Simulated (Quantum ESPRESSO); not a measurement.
# The valence band of TlClO3 as photoemission sees it, part 19 of 19

Wanted: projected DOS of TlClO3, weighted into photoemission and X-ray emission spectra, at several levels of theory.

Quantum ESPRESSO 7.5; DFT, PBEsol, plane waves, ultrasoft GBRV pseudopotentials, scalar-relativistic (the session's first sound run).

So far. Step 10 (With LDA: self-consistent run): At this level the gap is 4.10 eV on the k-mesh of the self-consistent run, which can miss the band edges. Step 13 (With LDA: bands): At this level the gap is 4.10 eV on the path.

## Step 19: Projected DOS and spectra

Level of this step: DFT, PBEsol, plane waves, ultrasoft GBRV pseudopotentials, scalar-relativistic; changed: ecutwfc = 24, diagonalization = "paro" (Quantum ESPRESSO).

projwfc.x splits the states by atom and shell, which the spectra need, since each shell has its own cross section.

The input, projwfc.in:

```
&projwfc
  prefix = 'pes'
  outdir = './tmp'
  filpdos = 'pes'
  ngauss = 0
  degauss = 0.00735
  DeltaE = 0.05
  Emin = -23.05
  Emax = 16.95
/
```

On the command line:

```bash
$ OMP_NUM_THREADS=1 mpirun -n 4 projwfc.x -nk 4 -in projwfc.in > projwfc.out
```

The log of the run:

```text
[banner, memory and clock lines left out]
Program PROJWFC v.7.5 starts

          URL

     ./tmp/pes.save/

     IMPORTANT: XC functional enforced from input :
     Exchange-correlation= PBESOL
                           (   1   4  10   8   0   0   0)
     Any further DFT definition will be discarded
     Please, verify this is what you really want

     G-vector sticks info

     Check: negative core charge=   -0.000034

     negative rho (up, down):  5.642E-02 0.000E+00

     Gaussian broadening (read from input): ngauss,degauss=   0    0.007350

     Calling projwave ....

  Problem Sizes
  natomwfc =           25
  nbnd     =           33
  nkstot   =           65
  npwx     =         1278
  nkb      =           75

     Atomic states used for projection
     (read from pseudopotential files):

     state #   1: atom   1 (Tl ), wfc  1 (l=2 m= 1)
     state #   2: atom   1 (Tl ), wfc  1 (l=2 m= 2)
     state #   3: atom   1 (Tl ), wfc  1 (l=2 m= 3)
     state #   4: atom   1 (Tl ), wfc  1 (l=2 m= 4)
     state #   5: atom   1 (Tl ), wfc  1 (l=2 m= 5)
     state #   6: atom   1 (Tl ), wfc  2 (l=0 m= 1)
     state #   7: atom   1 (Tl ), wfc  3 (l=1 m= 1)
     state #   8: atom   1 (Tl ), wfc  3 (l=1 m= 2)
     state #   9: atom   1 (Tl ), wfc  3 (l=1 m= 3)
     state #  10: atom   2 (Cl ), wfc  1 (l=0 m= 1)
     state #  11: atom   2 (Cl ), wfc  2 (l=1 m= 1)
     state #  12: atom   2 (Cl ), wfc  2 (l=1 m= 2)
     state #  13: atom   2 (Cl ), wfc  2 (l=1 m= 3)
     state #  14: atom   3 (O  ), wfc  1 (l=0 m= 1)
     state #  15: atom   3 (O  ), wfc  2 (l=1 m= 1)
     state #  16: atom   3 (O  ), wfc  2 (l=1 m= 2)
     state #  17: atom   3 (O  ), wfc  2 (l=1 m= 3)
     state #  18: atom   4 (O  ), wfc  1 (l=0 m= 1)
     state #  19: atom   4 (O  ), wfc  2 (l=1 m= 1)
     state #  20: atom   4 (O  ), wfc  2 (l=1 m= 2)
     state #  21: atom   4 (O  ), wfc  2 (l=1 m= 3)
     state #  22: atom   5 (O  ), wfc  1 (l=0 m= 1)
     state #  23: atom   5 (O  ), wfc  2 (l=1 m= 1)
     state #  24: atom   5 (O  ), wfc  2 (l=1 m= 2)
     state #  25: atom   5 (O  ), wfc  2 (l=1 m= 3)

 k =   0.0000000000  0.0000000000  0.0000000000
==== e(   1) =   -20.93690 eV ====
     psi = 0.450*[#  10]+0.128*[#  14]+0.128*[#  18]+0.128*[#  22]+0.038*[#  21]
          +0.028*[#  16]+0.028*[#  24]+0.026*[#  11]+0.009*[#  17]+0.009*[#  25]
          +0.006*[#   6]+0.005*[#  15]+0.005*[#  19]+0.005*[#  23]
    |psi|^2 = 0.993
==== e(   2) =   -15.86295 eV ====
     psi = 0.236*[#  14]+0.236*[#  18]+0.236*[#  22]+0.114*[#  12]+0.114*[#  13]
          +0.012*[#  21]+0.009*[#  16]+0.009*[#  24]+0.004*[#  17]+0.004*[#  25]
          +0.003*[#  15]+0.003*[#  19]+0.003*[#  23]
    |psi|^2 = 0.987
==== e(   3) =   -15.86295 eV ====
     psi = 0.236*[#  14]+0.236*[#  18]+0.236*[#  22]+0.114*[#  12]+0.114*[#  13]
          +0.012*[#  21]+0.009*[#  16]+0.009*[#  24]+0.004*[#  17]+0.004*[#  25]
          +0.003*[#  15]+0.003*[#  19]+0.003*[#  23]
    |psi|^2 = 0.987
==== e(   4) =    -7.63917 eV ====
     psi = 0.254*[#  10]+0.164*[#  14]+0.164*[#  18]+0.164*[#  22]+0.055*[#  11]
          +0.042*[#  21]+0.031*[#  16]+0.031*[#  24]+0.030*[#   6]+0.014*[#  15]
          +0.014*[#  19]+0.014*[#  23]+0.010*[#  17]+0.010*[#  25]
    |psi|^2 = 0.996
==== e(   5) =    -5.88798 eV ====
     psi = 0.431*[#   2]+0.431*[#   3]+0.062*[#   4]+0.062*[#   5]+0.002*[#  21]
          +0.002*[#  12]+0.002*[#  13]+0.002*[#  16]+0.002*[#  24]+0.001*[#  17]
          +0.001*[#  25]+0.001*[#  20]
    |psi|^2 = 1.000
==== e(   6) =    -5.88798 eV ====
     psi = 0.431*[#   2]+0.431*[#   3]+0.062*[#   4]+0.062*[#   5]+0.002*[#  21]
          +0.002*[#  12]+0.002*[#  13]+0.002*[#  16]+0.002*[#  24]+0.001*[#  17]
          +0.001*[#  25]+0.001*[#  20]
    |psi|^2 = 1.000
==== e(   7) =    -5.82782 eV ====
     psi = 0.999*[#   1]
    |psi|^2 = 1.000
==== e(   8) =    -5.81448 eV ====
     psi = 0.436*[#   4]+0.436*[#   5]+0.063*[#   2]+0.063*[#   3]
    |psi|^2 = 1.000
==== e(   9) =    -5.81448 eV ====
     psi = 0.436*[#   4]+0.436*[#   5]+0.063*[#   2]+0.063*[#   3]
    |psi|^2 = 1.000
==== e(  10) =    -3.96232 eV ====
     psi = 0.545*[#  11]+0.073*[#  21]+0.055*[#  16]+0.055*[#  24]+0.055*[#   6]
          +0.035*[#  15]+0.035*[#  19]+0.035*[#  23]+0.032*[#  10]+0.018*[#  17]
          +0.018*[#  25]+0.009*[#  14]+0.009*[#  18]+0.009*[#  22]+0.004*[#   7]

    |psi|^2 = 0.989
==== e(  11) =    -3.63027 eV ====
     psi = 0.124*[#  12]+0.124*[#  13]+0.102*[#  21]+0.084*[#  16]+0.084*[#  24]
          +0.074*[#  14]+0.074*[#  18]+0.074*[#  22]+0.049*[#  17]+0.049*[#  25]
          +0.036*[#  15]+0.036*[#  19]+0.036*[#  23]+0.031*[#  20]+0.005*[#   2]
          +0.005*[#   3]+0.001*[#   4]+0.001*[#   5]
    |psi|^2 = 0.990
==== e(  12) =    -3.63027 eV ====
     psi = 0.124*[#  12]+0.124*[#  13]+0.102*[#  21]+0.084*[#  16]+0.084*[#  24]
          +0.074*[#  14]+0.074*[#  18]+0.074*[#  22]+0.049*[#  17]+0.049*[#  25]
          +0.036*[#  15]+0.036*[#  19]+0.036*[#  23]+0.031*[#  20]+0.005*[#   2]
          +0.005*[#   3]+0.001*[#   4]+0.001*[#   5]
    |psi|^2 = 0.990
==== e(  13) =     0.20426 eV ====
     psi = 0.891*[#   6]+0.018*[#  14]+0.018*[#  18]+0.018*[#  22]+0.016*[#  11]
          +0.008*[#  15]+0.008*[#  19]+0.008*[#  23]+0.003*[#   7]+0.003*[#  10]
          +0.003*[#  21]+0.002*[#  16]+0.002*[#  24]
    |psi|^2 = 0.997
==== e(  14) =     0.63699 eV ====
     psi = 0.234*[#  20]+0.180*[#  17]+0.180*[#  25]+0.072*[#  16]+0.072*[#  24]
          +0.058*[#  15]+0.058*[#  19]+0.058*[#  23]+0.018*[#  21]+0.011*[#   8]
          +0.011*[#   9]
    |psi|^2 = 0.960
==== e(  15) =     0.63699 eV ====
     psi = 0.234*[#  20]+0.180*[#  17]+0.180*[#  25]+0.072*[#  16]+0.072*[#  24]
          +0.058*[#  15]+0.058*[#  19]+0.058*[#  23]+0.018*[#  21]+0.011*[#   8]
          +0.011*[#   9]
    |psi|^2 = 0.960
==== e(  16) =     1.49758 eV ====
     psi = 0.182*[#  15]+0.182*[#  19]+0.182*[#  23]+0.119*[#  21]+0.092*[#  16]
          +0.092*[#  24]+0.037*[#  17]+0.037*[#  25]+0.016*[#   8]+0.016*[#   9]
          +0.010*[#  20]+0.004*[#  12]+0.004*[#  13]
    |psi|^2 = 0.974
[...]
psi = 0.182*[#  15]+0.182*[#  19]+0.182*[#  23]+0.119*[#  21]+0.092*[#  16]
[...]
+0.010*[#  20]+0.004*[#  12]+0.004*[#  13]
[...]
psi = 0.332*[#  20]+0.249*[#  17]+0.249*[#  25]+0.083*[#  16]+0.083*[#  24]

[...]
psi = 0.252*[#  15]+0.252*[#  19]+0.252*[#  23]+0.091*[#  11]+0.075*[#  10]
[...]
+0.006*[#  22]
[...]
+0.004*[#  22]
[...]
+0.004*[#  22]
[...]
+0.011*[#  22]
[...]
+0.001*[#   4]+0.001*[#   5]
[...]
+0.005*[#   3]+0.001*[#   4]+0.001*[#   5]
[...]
+0.005*[#  10]+0.005*[#   2]+0.005*[#   3]+0.003*[#   6]
[...]
+0.002*[#  10]+0.001*[#  12]+0.001*[#  13]
[...]
+0.013*[#   9]
[...]
+0.002*[#  11]
[...]
+0.013*[#   9]+0.004*[#  12]+0.004*[#  13]
[...]
+0.002*[#  14]+0.002*[#  18]+0.002*[#  22]
[...]
+0.002*[#  16]+0.002*[#  24]
[...]
+0.007*[#   6]+0.003*[#  15]+0.003*[#  19]+0.003*[#  23]
[...]
+0.004*[#  22]
[...]
+0.014*[#  18]+0.014*[#  22]+0.007*[#  10]+0.004*[#   6]
[...]
+0.010*[#  22]
[...]
+0.002*[#  10]+0.002*[#  15]+0.002*[#  19]+0.002*[#  23]
[...]
+0.003*[#  23]+0.001*[#  12]+0.001*[#  13]
[...]
+0.002*[#  16]+0.002*[#  24]+0.002*[#  21]
[...]
+0.002*[#  23]+0.002*[#  21]+0.001*[#  16]+0.001*[#  24]
[...]
+0.001*[#  18]+0.001*[#  22]+0.001*[#  17]+0.001*[#  25]
[...]
k =   0.0000000000 -0.2159232963  0.1310747757
[...]
+0.005*[#  23]+0.002*[#   6]
[...]
+0.001*[#   8]+0.001*[#   9]
[...]
+0.006*[#   9]+0.003*[#   7]
[...]
+0.001*[#  16]+0.001*[#  24]+0.001*[#  12]+0.001*[#  13]
[...]
+0.001*[#  17]+0.001*[#  25]
[...]
+0.001*[#  11]
[...]
psi = 0.426*[#   4]+0.426*[#   5]+0.073*[#   2]+0.073*[#   3]
[...]
+0.007*[#  10]+0.004*[#   6]+0.003*[#   2]+0.003*[#   3]
[...]
+0.011*[#  21]
[...]
+0.002*[#   7]+0.001*[#  11]
[...]
+0.003*[#  16]+0.003*[#  24]+0.002*[#  17]+0.002*[#  25]
[...]
+0.009*[#  20]+0.005*[#  14]+0.005*[#  18]+0.005*[#  22]
[...]
+0.005*[#  22]
[...]
+0.009*[#  22]
[...]
+0.005*[#  14]+0.005*[#  18]+0.005*[#  22]+0.003*[#  20]
[...]
+0.002*[#  20]
[...]
+0.002*[#  24]+0.001*[#  17]+0.001*[#  25]+0.001*[#  20]
[...]
+0.002*[#  20]+0.002*[#  15]+0.002*[#  19]+0.002*[#  23]
[...]
k =   0.0000000000 -0.3238849445  0.1966121635
[...]
+0.004*[#   6]+0.003*[#   7]
[...]
psi = 0.426*[#   4]+0.426*[#   5]+0.072*[#   2]+0.072*[#   3]
[...]
+0.001*[#  18]+0.001*[#  22]
[...]
k =   0.0000000000  0.4318465927 -0.2621495514
[...]
psi = 0.432*[#   2]+0.432*[#   3]+0.065*[#   4]+0.065*[#   5]
[...]
psi = 0.432*[#   4]+0.432*[#   5]+0.065*[#   2]+0.065*[#   3]
[...]
k =  -0.0934975300 -0.0539808241  0.1310747757
[...]
psi = 0.456*[#   4]+0.456*[#   5]+0.043*[#   2]+0.043*[#   3]
[...]
k =  -0.0934975300 -0.1619424722  0.1966121635
[...]
k =  -0.0934975300 -0.2699041204  0.2621495514
[...]
k =  -0.0934975300  0.4858274167 -0.1966121635
[...]
k =  -0.0934975300  0.3778657686 -0.1310747757
[...]
k =  -0.0934975300  0.2699041204 -0.0655373878
[...]
psi = 0.122*[#  12]+0.122*[#  13]+0
[... cut ...]
[...]
+0.002*[#  11]+0.002*[#  20]+0.001*[#   7]
[...]
+0.001*[#  19]+0.001*[#  23]
[...]
+0.002*[#  25]+0.001*[#   7]
[...]
k =   0.5609851797  0.3238849445 -0.3932243271
[...]
+0.006*[#  15]+0.006*[#  19]+0.006*[#  23]+0.004*[#   7]
[...]
+0.002*[#  11]+0.002*[#  21]+0.001*[#  16]+0.001*[#  24]
[...]
+0.001*[#  16]+0.001*[#  24]
[...]
psi = 0.261*[#   4]+0.261*[#   5]+0.239*[#   2]+0.239*[#   3]
[...]
+0.003*[#   5]+0.003*[#   8]+0.003*[#   9]+0.002*[#   6]
[...]
+0.001*[#   4]+0.001*[#   5]
[...]
+0.007*[#   9]+0.001*[#   4]+0.001*[#   5]
[...]
+0.003*[#  18]+0.003*[#  22]
[...]
+0.018*[#  21]+0.001*[#  12]+0.001*[#  13]
[...]
+0.005*[#  11]+0.003*[#  14]+0.003*[#  18]+0.003*[#  22]
[...]
+0.001*[#   9]+0.001*[#   7]
[...]
+0.002*[#   7]+0.001*[#  17]+0.001*[#  25]
[...]
+0.001*[#   9]+0.001*[#  17]+0.001*[#  25]
[...]
+0.002*[#  21]+0.002*[#  12]+0.002*[#  13]
[...]
+0.002*[#  23]+0.002*[#  16]+0.002*[#  24]
[...]
k =   0.5609851797  0.2159232963 -0.3276869392
[...]
+0.001*[#   7]
[...]
+0.003*[#  23]
[...]
+0.001*[#   5]
[...]
+0.001*[#  19]+0.001*[#  23]
[...]
+0.001*[#  16]+0.001*[#  21]+0.001*[#  24]
[...]
+0.001*[#  11]
[...]
+0.004*[#   5]+0.003*[#  10]+0.002*[#   7]+0.001*[#   1]
[...]
+0.001*[#   2]+0.001*[#   3]
    |psi|^2 = 0.987
==== e(  12) =    -3.23275 eV ====
     psi = 0.119*[#  21]+0.105*[#  12]+0.105*[#  13]+0.097*[#  16]+0.097*[#  24]
[...]
+0.001*[#   5]
    |psi|^2 = 0.986
==== e(  13) =    -0.66515 eV ====
     psi = 0.414*[#   6]+0.096*[#  20]+0.074*[#  17]+0.074*[#  25]+0.066*[#  15]
[...]
+0.003*[#  22]+0.003*[#   7]+0.002*[#  12]+0.002*[#  13]
    |psi|^2 = 0.983
==== e(  14) =     0.17428 eV ====
     psi = 0.204*[#  20]+0.158*[#  17]+0.158*[#  25]+0.072*[#  15]+0.072*[#  19]
[...]
+0.017*[#  21]+0.002*[#  12]+0.002*[#  13]+0.002*[#   7]
    |psi|^2 = 0.964
==== e(  15) =     1.09404 eV ====
     psi = 0.244*[#   6]+0.123*[#  20]+0.107*[#  17]+0.107*[#  25]+0.074*[#  16]
          +0.074*[#  24]+0.058*[#  21]+0.036*[#   7]+0.032*[#  15]+0.032*[#  19]
          +0.032*[#  23]+0.016*[#  11]+0.011*[#  12]+0.011*[#  13]+0.005*[#   8]
          +0.005*[#   9]+0.004*[#  10]+0.002*[#  14]+0.002*[#  18]+0.002*[#  22]

    |psi|^2 = 0.976
==== e(  16) =     1.76055 eV ====
     psi = 0.174*[#  15]+0.174*[#  19]+0.174*[#  23]+0.094*[#  21]+0.078*[#  16]
          +0.078*[#  24]+0.046*[#  17]+0.046*[#  25]+0.031*[#  20]+0.026*[#   6]
          +0.011*[#   8]+0.011*[#   9]+0.009*[#  12]+0.009*[#  13]+0.006*[#   7]
          +0.001*[#  11]+0.001*[#  14]+0.001*[#  18]+0.001*[#  22]
    |psi|^2 = 0.975
==== e(  17) =     2.00932 eV ====
     psi = 0.262*[#   6]+0.150*[#  15]+0.150*[#  19]+0.150*[#  23]+0.064*[#  21]
          +0.051*[#  16]+0.051*[#  24]+0.023*[#  17]+0.023*[#  25]+0.022*[#   7]
          +0.009*[#  20]+0.005*[#   8]+0.005*[#   9]+0.004*[#  12]+0.004*[#  13]
          +0.002*[#  11]
    |psi|^2 = 0.980
==== e(  18) =     2.65155 eV ====
     psi = 0.316*[#  20]+0.238*[#  17]+0.238*[#  25]+0.082*[#  16]+0.082*[#  24]
          +0.008*[#  15]+0.008*[#  19]+0.008*[#  23]+0.005*[#   8]+0.005*[#   9]
          +0.003*[#  21]
    |psi|^2 = 0.995
==== e(  19) =     2.94464 eV ====
     psi = 0.210*[#  15]+0.210*[#  19]+0.210*[#  23]+0.125*[#  11]+0.081*[#  10]
          +0.023*[#   6]
```

It took 1.3 s on 4 MPI ranks of Arm Neoverse V2, shared host.

The run finished with changed settings (ecutwfc = 24 and diagonalization = "paro"); it serves as a test.

The two runs compared:

```
                                                                             quantity  this run  sound run  difference
                                                           gap from the DOS mesh (eV)     4.159      4.198     -0.0390
share of occupied states in no projected shell (of the occupied states in the window)    0.0117      0.012     -3.0e-4
```

The two runs differ clearly in the gap from the DOS mesh: 4.16 eV against 4.20 eV.

## Step 20: Summary of results

| Item | Value |
| --- | --- |
| least gap on the mesh and the path | 4.20 eV |
| strongest listed peak within 13 eV of the zero, at 1486.7 eV | 8.9 eV binding, mostly Tl 5d |
| strongest listed peak within 13 eV of the zero, at 21.2 eV | 6.4 eV binding, mostly O 2p |
| Tl 5d centre of the filled part | -8.88 eV (10.0 states an atom) |
| PBEsol | gap 4.20 eV, highest Al Kα peak within 13 eV at 8.9 eV (Tl 5d) |
| spin–orbit | gap 3.89 eV, highest Al Kα peak within 13 eV at 8.0 eV (Tl 5d) |
| LDA | gap 4.10 eV, highest Al Kα peak within 13 eV at 8.8 eV (Tl 5d) |

What this shows: TlClO3 is an insulator or semiconductor at the base level (gap 4.20 eV), and its valence spectrum changes with photon energy as the shells' cross sections do. At 1486.7 eV the valence spectrum has its highest listed peak within 13 eV at 8.9 eV (Tl 5d). The shell named is the one with most of the intensity, cross sections included, not always the one with most states there. The Cl 3p share drops to 0 % at 40.8 eV: its radial node makes the dipole matrix element pass through a Cooper minimum near there. With spin-orbit coupling on, the gap moves from 4.20 to 3.89 eV. With spin-orbit coupling on, the gap on the path moves from 4.20 to 3.88 eV. With LDA, the gap moves from 4.20 to 4.10 eV. With LDA, the gap on the path moves from 4.20 to 4.10 eV. At 21.2 eV the area is led by O 2p (79 %), at 5414.7 eV by Tl 5d (80 %), a shell that the model's window at 21.2 eV leaves out. These are Kohn–Sham levels; self-energy shifts and satellites are missing. Semilocal functionals underbind filled localised shells, so the Tl 5d peak should lie deeper in a measurement, and spin–orbit coupling splits d and f lines of heavy atoms. Each run has its own recipe for the spectra (widths, photon energies, in some runs the light), so peak heights and places can differ between runs for that reason too. The structure comes from a computed Materials Project entry, not from a measurement. Semilocal Kohn–Sham gaps are too small as a rule. Runs of this task that aren't shown: a run on the same cell and settings as one shown (Quantum ESPRESSO).

[Logs are printed without paths, hosts, clocks, repeated set-up lines and the standing remarks that a program may print on its own settings, such as how far it seeks lower states.]

[Hosts, paths, dates, database ids (printed as entryN), source tags and the programs' standing remarks are cut or masked in the printed files.]

[Maps of the electrostatic potential energy from the unnamed code leave out the sawtooth potential of an applied field or a dipole correction, so their vacuum need not be flat; work functions include it.]

[Peak lists hold at most the 14 tallest peaks of each spectrum; further lines can be left out.]
